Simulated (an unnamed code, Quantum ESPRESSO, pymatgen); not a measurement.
**Which functional reproduces the cell of NiS (Millerite)?**

A determination of NiS (Millerite) (Canadian Mineralogist 12 253 1974; from the Crystallography Open Database) has the symmetry R3m by its coordinates and, in the standard setting, a = 9.6190 Å, c = 3.1499 Å; the temperature isn't stated. Of 1 other database entry left by a screen for date, conditions and known doubts (one for each paper, copies merged, outliers from papers on other subjects dropped), 1 agrees within 0.3 % on the edges; its volume differs by -0.5 %. The database also has entries of this formula in P6_3/mmc and P6_3mc, which weren't examined. The calculations give a static lattice, without the thermal and zero-point expansion that the measured cell holds, so a cell somewhat smaller than measured can be the better one. How near does each level of theory come, and at what cost?

Main program and level: unnamed code; plane-wave DFT, scalar-relativistic, without spin-orbit coupling; levels PBEsol, LDA, PBEsol+U and r2SCAN, program as each step says.

**1. Starting point**

It takes space group R3m (No. 160, trigonal). The conventional cell has a = 9.619 Å, b = 9.619 Å, c = 3.150 Å, α = 90.00°, β = 90.00°, γ = 120.00°. Nearest to Ni lie 5 S at 2.26 to 2.38 Å. S has 5 Ni at 2.26 to 2.38 Å nearest. Farther neighbours and most contacts between anions are not listed.

**2. PBEsol, the base run**

PBEsol is the base level; it sets the cell against which the other runs are read. The cutoff is 420 eV.

File input.yaml:

```yaml
crystal:
  lattice:
    - [4.8095, 2.7767661197, 1.0499666667]
    - [-4.8095, 2.7767661197, 1.0499666667]
    - [0.0, -5.5535322393, 1.0499666667]
  atoms:
    - { symbol: Ni, position: [0.00019, 0.26362, 0.00019], spin: 1.0 }
    - { symbol: Ni, position: [0.00019, 0.00019, 0.26362], spin: 1.0 }
    - { symbol: Ni, position: [0.26362, 0.00019, 0.00019], spin: 1.0 }
    - { symbol: S, position: [0.7288, 0.3916, 0.7288] }
    - { symbol: S, position: [0.7288, 0.7288, 0.3916] }
    - { symbol: S, position: [0.3916, 0.7288, 0.7288] }
magnetization:
  spin_polarized: true
kpoints:
  mp_grid: { grid: [9, 9, 9] }
scf:
  occupations: { method: fermi_dirac, width: 0.05 }
hamiltonian:
  xc: pbesol
  pseudopotentials: { kind: paw, paw: { folder: soft_1 }, xc_functional: pbe }
relax:
  f_tol: 0.01
  max_steps: 60
  cell: { stress_tol: 0.02 }
output:
  forces: true
  stress: true
  write_density: true
  write_potential: true
  elf: true
  volumetric_format: npy
```

On the command line:

```bash
$ dft run input.yaml --threads 4 --pin off --max-ram 10240MiB --backend cpu --events-out ev --progress --plain --runs-dir out
```

Numbers of over 12 decimals in the logs are rounded to 6 here.

Log:

```text
Engine: dft, aarch64-unknown-linux-gnu
Pseudopotentials: kind: paw
Pseudopotential: Ni, paw, valence charge 18, recommended cutoff 420 eV (normal), soft_1/Ni.paw
Pseudopotential: S, paw, valence charge 6, recommended cutoff 420 eV (normal), soft_1/S.paw
Functional definition: PBEsol
  exchange = pbesol_x
  correlation = pbesol_c
Crystal: 6 atoms, lattice volume = 84.133 Å³
Basis set: ecut = 420 eV, 1659 PW (Γ), exchange–correlation on 80×80×80 points (8 copies of the dense FFT grid, shifted against one another)
Bands: 45, of which v1, the nominal top of the filled ones, is band 36 counted from 1 (35 counted from 0)
Symmetry: 6 space group operations
Space group: R3m (ITA 160), of the structure as read, at distance tolerance 4.4e-5 Å
Magnetic group: BNS 160.65 (UNI 1295), of the structure as read, at distance tolerance 4.4e-5 Å
k-points: 85 of 729 (time reversal used)
Non-local potential: Ni, projectors of the file, l = 0: 3, l = 1: 2, l = 2: 3, l = 3: 1
Non-local potential: S, projectors of the file, l = 0: 2, l = 1: 2, l = 2: 1
PAW form: soft (Blöchl's): semilocal exchange-correlation on the pseudo side does not see the compensation charge
PAW frozen core: Ni, regenerated for the run's functional, and the local potential with it (the file was generated under x = pbe(κ = 0.804, μ = 0.219515), c = pbe(β = 0.066725))
PAW frozen core: S, regenerated for the run's functional, and the local potential with it (the file was generated under x = pbe(κ = 0.804, μ = 0.219515), c = pbe(β = 0.066725))
PAW one-centre angular grid: Ni, 590 points (default); XC on 64 Gauss nodes
PAW one-centre angular grid: S, 110 points (default); XC on 64 Gauss nodes
Initial density: superposition of atomic densities (chi_scale 0.1, normalization cell)
Starting moments: Σ|m| = 3 μB on 3 of 6 sites
Initial wavefunctions: pseudopotential atomic-orbital guess
Functional: x = pbesol(κ = 0.804, μ = 0.123457), c = pbesol(β = 0.046)
iter 1 solved again at ethr=1.17e-3 eV; its pass at ethr=3.10e-3 eV (dr2=8.43e-1 eV) is discarded
SCF iter   1: F=—  HF=-20067.757937 eV  |F-HF|=—  |Δ(HF+E_count)|=         —  Δρ=3.24e-2 (↑3.24e-2 ↓2.94e-2)  dr2=8.77e-1  dr2_m=3.57e-1  M=2.066 μB ∫|m|=2.183 μB  β_m=0.30  ethr=1.17e-3  ⟨swp⟩=1.6  Hψ=41623  notcnv=0
Mixer restart at iter 1: flushing history
preconditioner: auto → Kerker (q_TF=auto, 2.658 Å⁻¹)  [metal: Δε(μ)=0.004 eV  Ē_g=8.459 eV  σ=0.050 eV  W_gap=0.02  n_scr=30 (ndim 8)  ℏωp=28.0 eV  f_vac=0.000  D(μ)=4.96/eV (n_scr^D=42)]
spin=Collinear: Kerker preconditioning applied to the charge; magnetization (m = ρ↑ − ρ↓) channel mixes plain (no charge-response kernel on spin).
SCF iter   2: F=—  HF=-20068.845513 eV  |F-HF|=—  |Δ(HF+E_count)|=    1.09e0  Δρ=3.63e-2 (↑2.18e-2 ↓3.63e-2)  dr2=8.62e-1  dr2_m=4.77e-1  M=1.733 μB ∫|m|=1.861 μB  β_m=0.65  ethr=1.17e-3  ⟨swp⟩=1.8  Hψ=8080  notcnv=0
SCF iter   3: F=—  HF=-20071.280553 eV  |F-HF|=—  |Δ(HF+E_count)|=    2.44e0  Δρ=3.55e-2 (↑2.03e-2 ↓3.55e-2)  dr2=7.55e-1  dr2_m=5.42e-1  M=1.183 μB ∫|m|=1.333 μB  β_m=0.60  ethr=1.17e-3  ⟨swp⟩=2.9  Hψ=12282  notcnv=0
SCF iter   4: F=—  HF=-20072.196103 eV  |F-HF|=—  |Δ(HF+E_count)|=   9.16e-1  Δρ=3.04e-2 (↑5.78e-3 ↓3.04e-2)  dr2=6.66e-1  dr2_m=2.25e-1  M=0.640 μB ∫|m|=0.762 μB  β_m=0.58  ethr=1.05e-3  ⟨swp⟩=2.5  Hψ=10349  notcnv=0  defer=275
SCF iter   5: F=—  HF=-20072.358292 eV  |F-HF|=—  |Δ(HF+E_count)|=   1.62e-1  Δρ=2.06e-2 (↑2.06e-2 ↓9.76e-3)  dr2=4.79e-1  dr2_m=2.45e-2  M=0.245 μB ∫|m|=0.296 μB  β_m=0.92  ethr=9.25e-4  ⟨swp⟩=3.5  Hψ=16189  notcnv=0  defer=275
SCF iter   6: F=—  HF=-20072.437832 eV  |F-HF|=—  |Δ(HF+E_count)|=   7.95e-2  Δρ=1.88e-2 (↑1.69e-2 ↓1.88e-2)  dr2=7.75e-1  dr2_m=1.27e-3  M=-0.065 μB ∫|m|=0.072 μB  β_m=0.96  ethr=6.65e-4  ⟨swp⟩=1.8  Hψ=9618  notcnv=0  defer=246
SCF iter   7: F=—  HF=-20072.310387 eV  |F-HF|=—  |Δ(HF+E_count)|=         —  Δρ=4.44e-3 (↑9.02e-4 ↓4.44e-3)  dr2=1.19e-2  dr2_m=4.87e-3  M=-0.020 μB ∫|m|=0.027 μB  β_m=0.96  ethr=6.65e-4  ⟨swp⟩=2.0  Hψ=11054  notcnv=0  defer=247
Mixer restart at iter 7: flushing history
SCF iter   8: F=—  HF=-20072.316536 eV  |F-HF|=—  |Δ(HF+E_count)|=   6.15e-3  Δρ=5.70e-3 (↑5.70e-3 ↓4.46e-3)  dr2=4.71e-2  dr2_m=3.20e-4  M=-0.006 μB ∫|m|=0.009 μB  β_m=0.96  ethr=1.65e-5  ⟨swp⟩=2.9  Hψ=17598  notcnv=0  defer=251
SCF iter   9: F=—  HF=-20072.308696 eV  |F-HF|=—  |Δ(HF+E_count)|=   7.84e-3  Δρ=1.60e-3 (↑1.05e-3 ↓1.60e-3)  dr2=3.23e-3  dr2_m=6.22e-5  M=-0.004 μB ∫|m|=0.006 μB  β_m=0.85  ethr=1.65e-5  ⟨swp⟩=2.0  Hψ=15050  notcnv=0  defer=245
SCF iter  10: F=—  HF=-20072.307502 eV  |F-HF|=—  |Δ(HF+E_count)|=   1.19e-3  Δρ=2.80e-4 (↑2.80e-4 ↓6.25e-5)  dr2=6.54e-5  dr2_m=1.52e-5  M=-0.001 μB ∫|m|=0.002 μB  β_m=0.93  ethr=4.49e-6  ⟨swp⟩=2.4  Hψ=12983  notcnv=0  defer=245
SCF iter  11: F=—  HF=-20072.307493 eV  |F-HF|=—  |Δ(HF+E_count)|=   9.21e-6  Δρ=1.47e-4 (↑5.85e-5 ↓1.47e-4)  dr2=2.25e-5  dr2_m=1.63e-6  M=-0.000 μB ∫|m|=0.001 μB  β_m=0.96  ethr=9.08e-8  ⟨swp⟩=2.7  Hψ=12121  notcnv=0  defer=245
SCF iter  12: F=—  HF=-20072.307491 eV  |F-HF|=—  |Δ(HF+E_count)|=   1.99e-6  Δρ=9.03e-5 (↑3.58e-5 ↓9.03e-5)  dr2=9.26e-6  dr2_m=6.63e-7  M=-0.000 μB ∫|m|=0.000 μB  β_m=0.98  ethr=3.13e-8  ⟨swp⟩=1.0  Hψ=7650  notcnv=0  defer=245
[...]
SCF 1 converged in 16 iterations: F = -20072.307490 eV  dr2 = 3.46e-11
  greatest PAW one-centre occupation: 1.001 electrons in one spin orbital (limit 2), on the Ni atom at site 2 (counted from 0), in its partial waves of l = 1
relax step   1: F+E_penalty+E_count = -20072.30749044 eV  Δ(F+E_penalty+E_count) = +0.000e0 eV  max|allowed force component| = 1.757e-1 eV/Å  Δτ_max = 0.0000 Å  P = -7.887 GPa  Ω = 84.133 Å³  (16 SCF iters, dr2 threshold 1.00e-7 eV, accepted)
[...]
relax step   2: F+E_penalty+E_count = -20072.41010933 eV  Δ(F+E_penalty+E_count) = -1.026e-1 eV  max|allowed force component| = 9.013e-2 eV/Å  Δτ_max = 0.0048 Å  P = -3.900 GPa  Ω = 81.391 Å³  energy of the carried Pulay correction = +1.044e-3 eV  (9 SCF iters, dr2 threshold 6.00e-7 eV, accepted)
[...]
relax step   3: F+E_penalty+E_count = -20072.44022126 eV  Δ(F+E_penalty+E_count) = -3.011e-2 eV  max|allowed force component| = 2.405e-2 eV/Å  Δτ_max = 0.0075 Å  P = +0.600 GPa  Ω = 78.805 Å³  energy of the carried Pulay correction = +2.062e-3 eV  (9 SCF iters, dr2 threshold 6.00e-7 eV, accepted)
[...]
relax step   4: F+E_penalty+E_count = -20072.44002447 eV  Δ(F+E_penalty+E_count) = +1.968e-4 eV  max|allowed force component| = 5.759e-2 eV/Å  Δτ_max = 0.0052 Å  P = +0.172 GPa  Ω = 78.953 Å³  energy of the carried Pulay correction = +2.003e-3 eV  (7 SCF iters, dr2 threshold 6.00e-7 eV, rejected (line search))
[...]
relax step   5: F+E_penalty+E_count = -20072.44065696 eV  Δ(F+E_penalty+E_count) = -4.357e-4 eV  max|allowed force component| = 8.239e-3 eV/Å  Δτ_max = 0.0008 Å  P = +0.273 GPa  Ω = 78.959 Å³  energy of the carried Pulay correction = +2.000e-3 eV  (11 SCF iters, accepted)
[...]
relax step   6: F+E_penalty+E_count = -20072.44072990 eV  Δ(F+E_penalty+E_count) = -7.294e-5 eV  max|allowed force component| = 4.718e-4 eV/Å  Δτ_max = 0.0006 Å  P = +0.002 GPa  Ω = 79.098 Å³  energy of the carried Pulay correction = +1.945e-3 eV  (7 SCF iters, dr2 threshold 1.91e-7 eV, accepted)
[...]
relax step   7: F+E_penalty+E_count = -20072.43868820 eV  Δ(F+E_penalty+E_count) = +2.042e-3 eV  max|allowed force component| = 6.223e-4 eV/Å  Δτ_max = 0.0000 Å  P = +0.011 GPa  Ω = 79.098 Å³  stress off target by 1.13e-2 GPa  SCF on the basis re-selected at this cell (its energy is not comparable with the rows above)  (11 SCF iters)
basis re-selected at this cell: Δ(F+E_penalty+E_count) = +2.042e-3 eV, ΔP = +0.009 GPa vs the last step (what re-selecting the basis moved, of the pressure what is left beyond the Pulay correction that the steps carried, after the strain that the cell walked since its last selection, with what the two solves' SCF thresholds leave and, on support functions, any second-order correction that the steps lacked; it is no m [...]
SCF converged after 11 iterations
Magnetization: -0.0000 μB (36.0000 up, 36.0000 down)
Absolute magnetization: 0.0000 μB (∫|ρ↑−ρ↓|, with the PAW one-centre terms)
Spin contamination: 0.0000 ħ² per cell (⟨S²⟩ above its minimum at these occupations)
Per-site moments (μB) at R_I (Å): [(-5.802030752081774e-10, 0.911627), (-5.802032090836901e-10, 0.911627), (-5.802030421302203e-10, 0.911627), (1.2997620609688557e-10, 0.911627), (1.299762925829572e-10, 0.911627), (1.29976192588004e-10, 0.911627)]
Free energy (F): -20072.438688 eV
Harris-Foulkes:  -20072.438688 eV  (|F-HF|=3.64e-12)
Internal energy: -20072.414191 eV  (E = F + TS)
E sigma→0 (E₀):  -20072.426439 eV
Entropy (-TS):   -0.024497 eV (-4.083 meV/atom)
Fermi energy:    13.236813 eV
--- Per-component energies (eV) ---
  E_band       = -1047.500547
  E_kinetic    = 1344.350765
  E_local      = -11845.636561  (includes V_loc(G=0)·N_el)
  E_nonlocal   = -241.205815
  E_hartree    = 6101.609098
  E_xc         = -603.499611
  E_vxc        = -688.021381  (∫ρ·V_xc dr)
  E_paw        = -6643.424634  (= ΣΔE_a)
  E_vpaw       = -1820.208674  (= ΣTr[D̂ρ^β])
  E_aug_tail   = 0.002826  (compensation charges beyond the density's cutoff)
  E_ewald      = -8185.387975
  E_core_change = 0.777716  (= ΣΔE_core)
  E_smearing   = -0.024497  (= −TS)
  E_closure    = 0.000000  (closes the sum)
  Σ components = -20072.438688   (vs F -20072.438688, Δ=0.00e0)
--- Forces (eV/Å), atoms counted from 1 ---
  atom   1  Ni    -0.00053889     0.00031113     0.00002823
  atom   2  Ni     0.00000000    -0.00062225     0.00002823
  atom   3  Ni     0.00053889     0.00031113     0.00002823
  atom   4  S      0.00016842    -0.00009724    -0.00002830
  atom   5  S     -0.00000000     0.00019447    -0.00002830
  atom   6  S     -0.00016842    -0.00009724    -0.00002830
  max |Σ_I F_I| component: 1.88e-7 eV/Å
--- Stress (GPa, compression-positive) ---
        0.010905      -0.000000       0.000000
       -0.000000       0.010905       0.000000
        0.000000       0.000000       0.011272
  P = ⅓ Tr σ = 0.0110 GPa (0.110 kbar)
--- Band table (eV; the first three rows and the last of 170) ---
  k-point 0 ↑: bands = [... 32 lower, 11.5697, 12.2188, 13.0434, 14.0346, 14.0346, 14.2571, 14.2571, 17.5223, ... 5 higher]
  k-point 1 ↑: bands = [... 32 lower, 11.6038, 12.3009, 12.6522, 13.3176, 13.3497, 14.4261, 14.4652, 18.2898, ... 5 higher]
  k-point 2 ↑: bands = [... 32 lower, 11.6938, 12.1264, 12.4489, 12.6584, 12.6694, 14.3687, 14.4859, 18.2786, ... 5 higher]
  k-point 84 ↓: bands = [... 32 lower, 11.6263, 11.7404, 12.3639, 12.4892, 13.6047, 13.7818, 14.6789, 16.8672, ... 5 higher]
--- Relaxed structure (6 steps of the walk, 5 accepted, 1 SCFs on fresh bases) ---
  F+E_penalty+E_count = -20072.43868820 eV   max|allowed force component| = 6.223e-4 eV/Å   (the final SCF, on the basis selected at the relaxed cell)
  cell:  # Å, volume = 79.0977 Å³
    - [4.705472, 2.716705, 1.031257]
    - [-4.705472, 2.716705, 1.031257]
    - [0, -5.433411, 1.031257]
  atoms:
    - { symbol: Ni, position: [0.00312113, 0.267766, 0.00312113] }
    - { symbol: Ni, position: [0.00312113, 0.00312113, 0.267766] }
    - { symbol: Ni, position: [0.267766, 0.00312113, 0.00312113] }
    - { symbol: S, position: [0.725421, 0.388349, 0.725421] }
    - { symbol: S, position: [0.725421, 0.725421, 0.388349] }
    - { symbol: S, position: [0.388349, 0.725421, 0.725421] }
```

Elapsed: 2.3 min, on 4 threads of Arm Neoverse V2, shared host; peak memory 0.73 GiB.

The PAW files were generated with PBE; the program regenerates their frozen core and local potential for this functional.

Relaxation path:

| step | energy less that of the first step (eV) | largest force component (eV/Å) | pressure (GPa) | volume (Å³) |
| --- | --- | --- | --- | --- |
| 1 | 0.0000 | 0.1757 | -7.89 | 84.13 |
| 2 | -0.1026 | 0.0901 | -3.90 | 81.39 |
| 3 | -0.1327 | 0.0241 | 0.60 | 78.81 |
| 4 | -0.1325 | 0.0576 | 0.17 | 78.95 |
| 5 | -0.1332 | 0.0082 | 0.27 | 78.96 |
| 6 | -0.1332 | 0.0005 | 0.00 | 79.10 |
| 7* | -0.1312 | 0.0006 | 0.01 | 79.10 |

Relaxation steps marked * repeat the geometry before them on a plane-wave basis chosen anew for their cell, so energy and pressure can jump there. Relaxation step 4 was tried and not accepted.

The run keeps the 6 symmetry operations that it works with, so distortions that break them were not tested.

```csv
"conventional cell, symmetrised",before,after,change
a (Å),9.619,9.411,-2.2 %
b (Å),9.619,9.411,-2.2 %
c (Å),3.150,3.094,-1.8 %
volume (Å³/atom),14.02,13.18,-6.0 %
```

The atoms that moved most (Å, as changes of fractional coordinates times the final cell):

```
atom      dx      dy      dz  length
 Ni2   0.000  -0.007   0.010   0.012
 Ni1  -0.006   0.003   0.010   0.012
 Ni3   0.006   0.003   0.010   0.012
  S4  -0.001   0.000  -0.010   0.010
  S6   0.001   0.000  -0.010   0.010
  S5   0.000  -0.001  -0.010   0.010
```

The relaxed structure:

```cif
data_structure
_symmetry_space_group_name_H-M 'P 1'
_symmetry_Int_Tables_number 1
_cell_length_a 5.5304
_cell_length_b 5.5304
_cell_length_c 5.5304
_cell_angle_alpha 116.605
_cell_angle_beta 116.605
_cell_angle_gamma 116.605
_cell_volume 79.10
loop_
_atom_site_label
_atom_site_type_symbol
_atom_site_fract_x
_atom_site_fract_y
_atom_site_fract_z
_atom_site_occupancy
Ni1 Ni 0.00312 0.26777 0.00312 1
Ni2 Ni 0.00312 0.00312 0.26777 1
Ni3 Ni 0.26777 0.00312 0.00312 1
S4 S 0.72542 0.38835 0.72542 1
S5 S 0.72542 0.72542 0.38835 1
S6 S 0.38835 0.72542 0.72542 1
```

Conventional cell: a = 9.4109 Å (-2.16 %), c = 3.0938 Å (-1.78 %); volume 13.183 Å³ an atom; the starting moments died out.

PBEsol: volume error -6.0 %.

Valence density in the ac plane of the conventional cell at fractional y = 0.221, with atoms of S within 0.2 Å of it. It is the smooth field of the valence electrons, not physical close to the nuclei.

Ten steps, logarithmic in the rise over the least value, from '0' (0.1 e/Å³) to '9' (5.2 e/Å³), each cell a mean:
```
34554332456456432465466433
46666432356666433456665322
56556531134554455445543112
56556530012334688643321002
45666421001234799743210002
34444321123444588644432112
32222333345665444456655333
33333333456566433466566433
```
Columns run along a (9.4 Å), rows up along c (3.1 Å), edges of the conventional cell, whose origin can differ from the input's. Atoms in or near the plane, at fractional coordinates: S at (0.78, 0.95), S at (0.11, 0.61), S at (0.44, 0.95).

Electrostatic potential energy in the ac plane of the conventional cell at fractional y = 0.221, with atoms of S within 0.2 Å of it. With pseudopotentials it is smooth inside the atoms' cores, unlike the true potential.

Values in eV, 5 rows by 16 columns, each cell a mean:
```
 10  -4  -2  11  14   7 -25 -27  -8  13  12 -15 -26 -22  10  14
 -3 -27 -27   3  16  14   2  -3   7   4   5   6  -4   5  15  15
  2 -24 -22   6  16  16  15  14   5  -9 -10   8  14  15  16  15
 12   8   9  13  14  15   9   6   6  -6  -5   8   6  11  15  14
 13  14  14  12  12   8 -21 -27  -4  11  11 -10 -27 -16  11  12
```
Columns run along a (9.4 Å; values clipped at the 3rd and 97th percentile), rows up along c (3.1 Å), edges of the conventional cell, whose origin can differ from the input's. Atoms in or near the plane, at fractional coordinates: S at (0.78, 0.95), S at (0.11, 0.61), S at (0.44, 0.95).

**3. LDA**

The local density approximation comes next; it usually gives cells that are too small.

Changes to input.yaml since step 2:

```diff
@@ -19,3 +19,3 @@
 hamiltonian:
-  xc: pbesol
+  xc: lda
   pseudopotentials: { kind: paw, paw: { folder: soft_1 }, xc_functional: pbe }
@@ -28,5 +28 @@
   stress: true
-  write_density: true
-  write_potential: true
-  elf: true
-  volumetric_format: npy
```

Log:

```text
[...]
Crystal: 6 atoms, lattice volume = 84.133 Å³
Basis set: ecut = 420 eV, 1659 PW (Γ)
Bands: 45, of which v1, the nominal top of the filled ones, is band 36 counted from 1 (35 counted from 0)
Symmetry: 6 space group operations
[...]
k-points: 85 of 729 (time reversal used)
[...]
- [-4.657556, 2.689041, 1.023337]
    - [0, -5.378082, 1.023337]
  atoms:
    - { symbol: Ni, position: [0.00317126, 0.267796, 0.00317126] }
    - { symbol: Ni, position: [0.00317126, 0.00317126, 0.267796] }
    - { symbol: Ni, position: [0.267796, 0.00317126, 0.00317126] }
    - { symbol: S, position: [0.725462, 0.388137, 0.725462] }
    - { symbol: S, position: [0.725462, 0.725462, 0.388137] }
    - { symbol: S, position: [0.388137, 0.725462, 0.725462] }
[key lines of the parts left out:]
SCF converged after 9 iterations
Magnetization: -0.0000 μB (36.0000 up, 36.0000 down)
Free energy (F): -19931.777054 eV
Fermi energy:    13.586544 eV
P = ⅓ Tr σ = -0.0072 GPa (-0.072 kbar)
```

The job ended after 2.1 min (4 threads; peak memory 0.69 GiB; 8.4 min of CPU time).

Conventional cell: a = 9.3151 Å (-3.16 %), c = 3.0700 Å (-2.54 %); volume 12.817 Å³ an atom; the starting moments died out.

LDA: volume error -8.6 %, against -6.0 % for PBEsol; the edges move by 1.02 % at most.

(Part 1 of 2 ends here.)

[Logs are printed without paths, hosts, clocks, repeated set-up lines and the standing remarks that a program may print on its own settings, such as how far it seeks lower states.]

[Hosts, paths, dates, database ids (printed as entryN), source tags and the programs' standing remarks are cut or masked in the printed files.]

[Quantum ESPRESSO's closing line is left out.]

[This study's Quantum ESPRESSO runs used version 7.5.]
